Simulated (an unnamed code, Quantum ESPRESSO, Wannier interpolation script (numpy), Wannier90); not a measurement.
# Do two codes agree on the Hall response of AgPt?, part 2 of 2

The same cell of AgPt goes through two programs. Which numbers are robust?

unnamed code, and Quantum ESPRESSO with Wannier90; PBE, plane waves, spinors with spin–orbit coupling; Wannier interpolation.

So far. Step 4 (Sums over the zone): On the meshes from coarse to fine the spin Hall component z:xy at 300 K reads 994, 1096 and 1022 (hbar/e) S/cm. The last step changes it by about 7 %. Step 5 (SCF on spinors, Quantum ESPRESSO): The run, held to time reversal, converged; its Fermi energy lies at 20.01 eV on this program's zero.

### 9. Sums over the zone

Level of this step: Wannier interpolation of PBE plane-wave DFT on spinors with spin-orbit coupling, PseudoDojo norm-conserving fully relativistic potentials; rigid bands, intrinsic parts (Wannier interpolation script (numpy)).

The same sums are made on Wannier90's model.

A script takes Wannier90's subspace and gauge as they are, with no iterations of its own, and reads the exact spin matrices. Pairs of states closer than 0.02 eV are damped in the spin and orbital sums (the key broadening serves the optics alone). Meshes are rounded to multiples of the Wannier mesh, and the results are averaged over the point group, which imposes its zeros and equalities. The key l_leaves_out drops the listed p shells from the orbital operator. 

The input, berry.in:

```
seed = w
model = wannier90
reduce_mesh = true
fermi_energy = 20.01281
temperature = 300
threads = 4
electrons = 21
meshes = 30 30 15  72 72 36  102 102 51
outer_window = 11.05 60.57
frozen_window = 11.05 23.01
l_leaves_out = 2 5  # p shells of the metals
broadening = 0.05
plane = -0.0 -0.5 -0.5  0 1 0  0 0 1
plane_points = 61
node_window = 0.2
node_mesh = 14
```

Command:

```console
python berry.py berry.in
```

Output:

```text
Wannier interpolation of Berry-phase quantities

 bands 74, functions 36, k-points 108 (6 6 3), neighbours 8
 states in the outer window: 66 to 72; frozen: 20 to 24
 subspace: Omega_I = 26.8928 A^2 [...]; least singular value of the projections 1.36e-01; [...]; share on the trial orbitals 0.9931
 total spread 46.7729 A^2
   n      centre (A)                     spread (A^2)
   1    0.0000    0.0000    2.3976     1.8377
   2    0.0000    0.0000    2.3976     1.8377
   3    0.0000    0.0000    2.3976     1.8778
   4    0.0000    0.0000    2.3976     1.8778
   5    0.0000   -0.0723    2.3976     1.9656
   6    0.0000   -0.0723    2.3976     1.9656
[...]
sums are averaged over 24 operations of the point group (12 with time reversal)
 Fermi level of the model for 21 electrons at 300 K: 20.0323 eV (+19 meV from the typed one)
 model ready after 10 s

 anomalous Hall conductivity at the Fermi level (S/cm)
   mesh            T = 0: yz          zx          xy    |  T: yz          zx          xy       seconds   points summed
   30   30   15          0.0         0.0         0.0  |         0.0         0.0         0.0      10.6     13500
   72   72   36          0.0         0.0         0.0  |         0.0         0.0         0.0      11.2     14364
  102  102   51          0.0         0.0         0.0  |         0.0         0.0         0.0      24.8     32076
 mesh 30 30 15: spin Hall z:xy x:yz y:zx     944.3    1048.6    1111.6; orbital    1676.9     134.5     848.4; Nernst   0.000   0.000   0.000
 mesh 72 72 36: spin Hall z:xy x:yz y:zx    1112.0     894.1    1096.7; orbital    1720.7     107.0     844.1; Nernst   0.000   0.000   0.000
 mesh 102 102 51: spin Hall z:xy x:yz y:zx    1023.0     931.4    1113.2; orbital    1700.4     109.4     846.6; Nernst   0.000   0.000   0.000
 largest part removed by the averaging on the shifted mesh 30 30 15 (noise of model and mesh): ahc 22, shc 42, ohc 77

 at the Fermi level, T = 300 K: states below 20.999, density of states 0.897 /eV a cell
[...]
plasma energies xx yy zz (eV):    6.938    6.938    4.762
[...]
spin Hall conductivity ((hbar/e) S/cm); rows current, columns field
   x         0.0        0.0        0.0
             0.0        0.0      931.4
             0.0    -1113.2        0.0
   y         0.0        0.0     -931.4
             0.0        0.0        0.0
          1113.2        0.0        0.0
   z         0.0     1023.0        0.0
         -1023.0        0.0        0.0
             0.0        0.0        0.0
 orbital (atom-centred) Hall conductivity ((hbar/e) S/cm); rows current, columns field
   x         0.0        0.0        0.0
             0.0        0.0      109.4
             0.0     -846.6        0.0
   y         0.0        0.0     -109.4
             0.0        0.0        0.0
           846.6        0.0        0.0
   z         0.0     1700.4        0.0
         -1700.4        0.0        0.0
             0.0        0.0        0.0
[...]
curvature map on 61 x 61 points: largest |Omega| x y z (A^2)       39.0        0.0        0.0

 touching points of neighbouring bands within 0.2 eV: 12 found (3 s; the search isn't exhaustive)
    k (fractional)              lower band  E-EF (eV)  Chern number
   0.2321   0.1477   0.0000       21      -0.011 line or unresolved
   0.1477   0.2321   0.0000       21      -0.011 line or unresolved
  -0.1962   0.3733   0.0000       21      -0.090 line or unresolved
   0.3733  -0.1962   0.0000       21      -0.090 line or unresolved
   0.0000   0.3218   0.5000       23      -0.090 line or unresolved
   0.3218   0.0000   0.5000       23      -0.090 line or unresolved
   0.0000   0.3903   0.0000       21       0.188 line or unresolved
   0.3903   0.0000   0.0000       21       0.188 line or unresolved
   0.3461  -0.3461   0.0000       21      -0.189 line or unresolved
  -0.3461   0.3461   0.0000       21      -0.189 line or unresolved
   0.3259  -0.3259  -0.5000       23      -0.065 line or unresolved
  -0.3259   0.3259   0.5000       23      -0.065 line or unresolved

 done after 66 s
```

Elapsed: 67 s, on 4 threads of Arm Neoverse V1, shared host; peak memory 0.49 GiB.

The model follows the run's bands within 1.5 eV of the Fermi energy to 16 meV r.m.s. and 108 meV at worst, inside the 50 and 400 meV that were set as limits.

On the meshes from coarse to fine the spin Hall component z:xy at 300 K reads 944, 1112 and 1023 (hbar/e) S/cm. The last step changes it by about 9 %.

### 10. The two chains compared

Potentials: PAW in the unnamed code, norm-conserving in Quantum ESPRESSO. Cutoffs 420 and 966 eV, self-consistent meshes 9×9×5 and 9×9×5, smearing 0.05 and 0.05 eV.

```
                                              quantity   unnamed  Quantum ESPRESSO
                spin Hall conductivity ((hbar/e) S/cm)      1022              1023
miss along the path near the Fermi energy, r.m.s. (eV)  0.008746            0.0164
```

The runs together, line x:yz. Table of spin Hall conductivity, x:yz by shift of the Fermi energy, zero at the neutral filling; values in (hbar/e) S/cm:

```
shift of the Fermi energy (eV)  unnamed  Quantum ESPRESSO
                         -1.50    -378              -366
                         -1.40     -84             -96.8
                         -1.30     300               253
                         -1.20     945               863
                         -1.10    1572              1506
                         -1.00     752               680
                         -0.90     278               272
                         -0.80     618               568
                         -0.65    1015               913
                         -0.55     954               906
                         -0.45    1047               993
                         -0.35    1141              1109
                         -0.25    1098              1064
                         -0.15    1035               997
                         -0.05     986               942
                          0.00     984               931
                          0.05     951               896
                          0.15     919               863
                          0.25     884               838
                          0.35     836               799
                          0.45     777               745
                          0.55     706               679
                          0.65     627               609
                          0.80     516               507
                          0.90     450               445
                          1.00     404               398
                          1.10     342               344
                          1.20     261               275
                          1.30     214               247
                          1.40     176               206
                          1.50     118               163
```

### 11. A check by hand

The volume an atom is 16.08 Å³, and its cube root, d = 2.52 Å, serves as a length scale. One conductance quantum over that length gives (e²/h)/d = 3.874×10⁻⁵ S / 2.52×10⁻⁸ cm = 1537 S/cm. The computed 1023 (ħ/e) × S/cm is 0.67 of that. For a sample with a resistivity of 50 μΩ cm (σ = 2×10⁴ S/cm, a value assumed for the example) the spin Hall angle, θ = (2e/ħ) σ_s/σ, would be 2 × 1023/20000 = 10 %; authors who leave out the factor 2 quote half of that.

### 12. What came out

```yaml
spin_hall_conductivity_dft: 1022 (hbar/e) S/cm
spin_hall_conductivity_quantum_espresso: 1023 (hbar/e) S/cm
```

In words: The spin Hall conductivities, 1022 and 1023, differ by 0.098 % of the larger, which lies inside the last mesh step of the sums (89), so no difference between the programs is shown. Along the transition series the intrinsic spin Hall conductivity tends to be negative up to about seven s and d electrons an atom and positive beyond, following the sign of L·S. This crystal has 10, and its sign follows the trend. Over the scan the two curves (x:yz) lie furthest apart at a shift of -0.65 eV (1015 against 913), which is 6.5 % of the larger curve's peak. Both models are summed by one script on like meshes, so this tests the states and the Wannier functions, not the sum. The spin operators differ too: projected for the unnamed code, exact for Quantum ESPRESSO. The orbital Hall values in the logs, 1690 and 1700, use the same shells but different trial orbitals. Only the intrinsic part is computed; wherever there are carriers, scattering adds side-jump and skew parts of either sign. The cell comes from a database of computed structures and need not be a phase that has been made.

[Logs and program files are shortened in this print: banners, set-up blocks, solver, clock and traceback lines can be left out without a mark of their own.]

[Logs are printed without paths, hosts, clocks, repeated set-up lines and the standing remarks that a program may print on its own settings, such as how far it seeks lower states.]

[Hosts, paths, dates, database ids (printed as entryN), source tags and the programs' standing remarks are cut or masked in the printed files.]

[Where a cell is said to come from a database of computed structures, the database is the Materials Project.]

[Lattice constants of own cells that a recipe calls measured were typed without a cited source.]

[This study's Quantum ESPRESSO runs used version 7.5.]
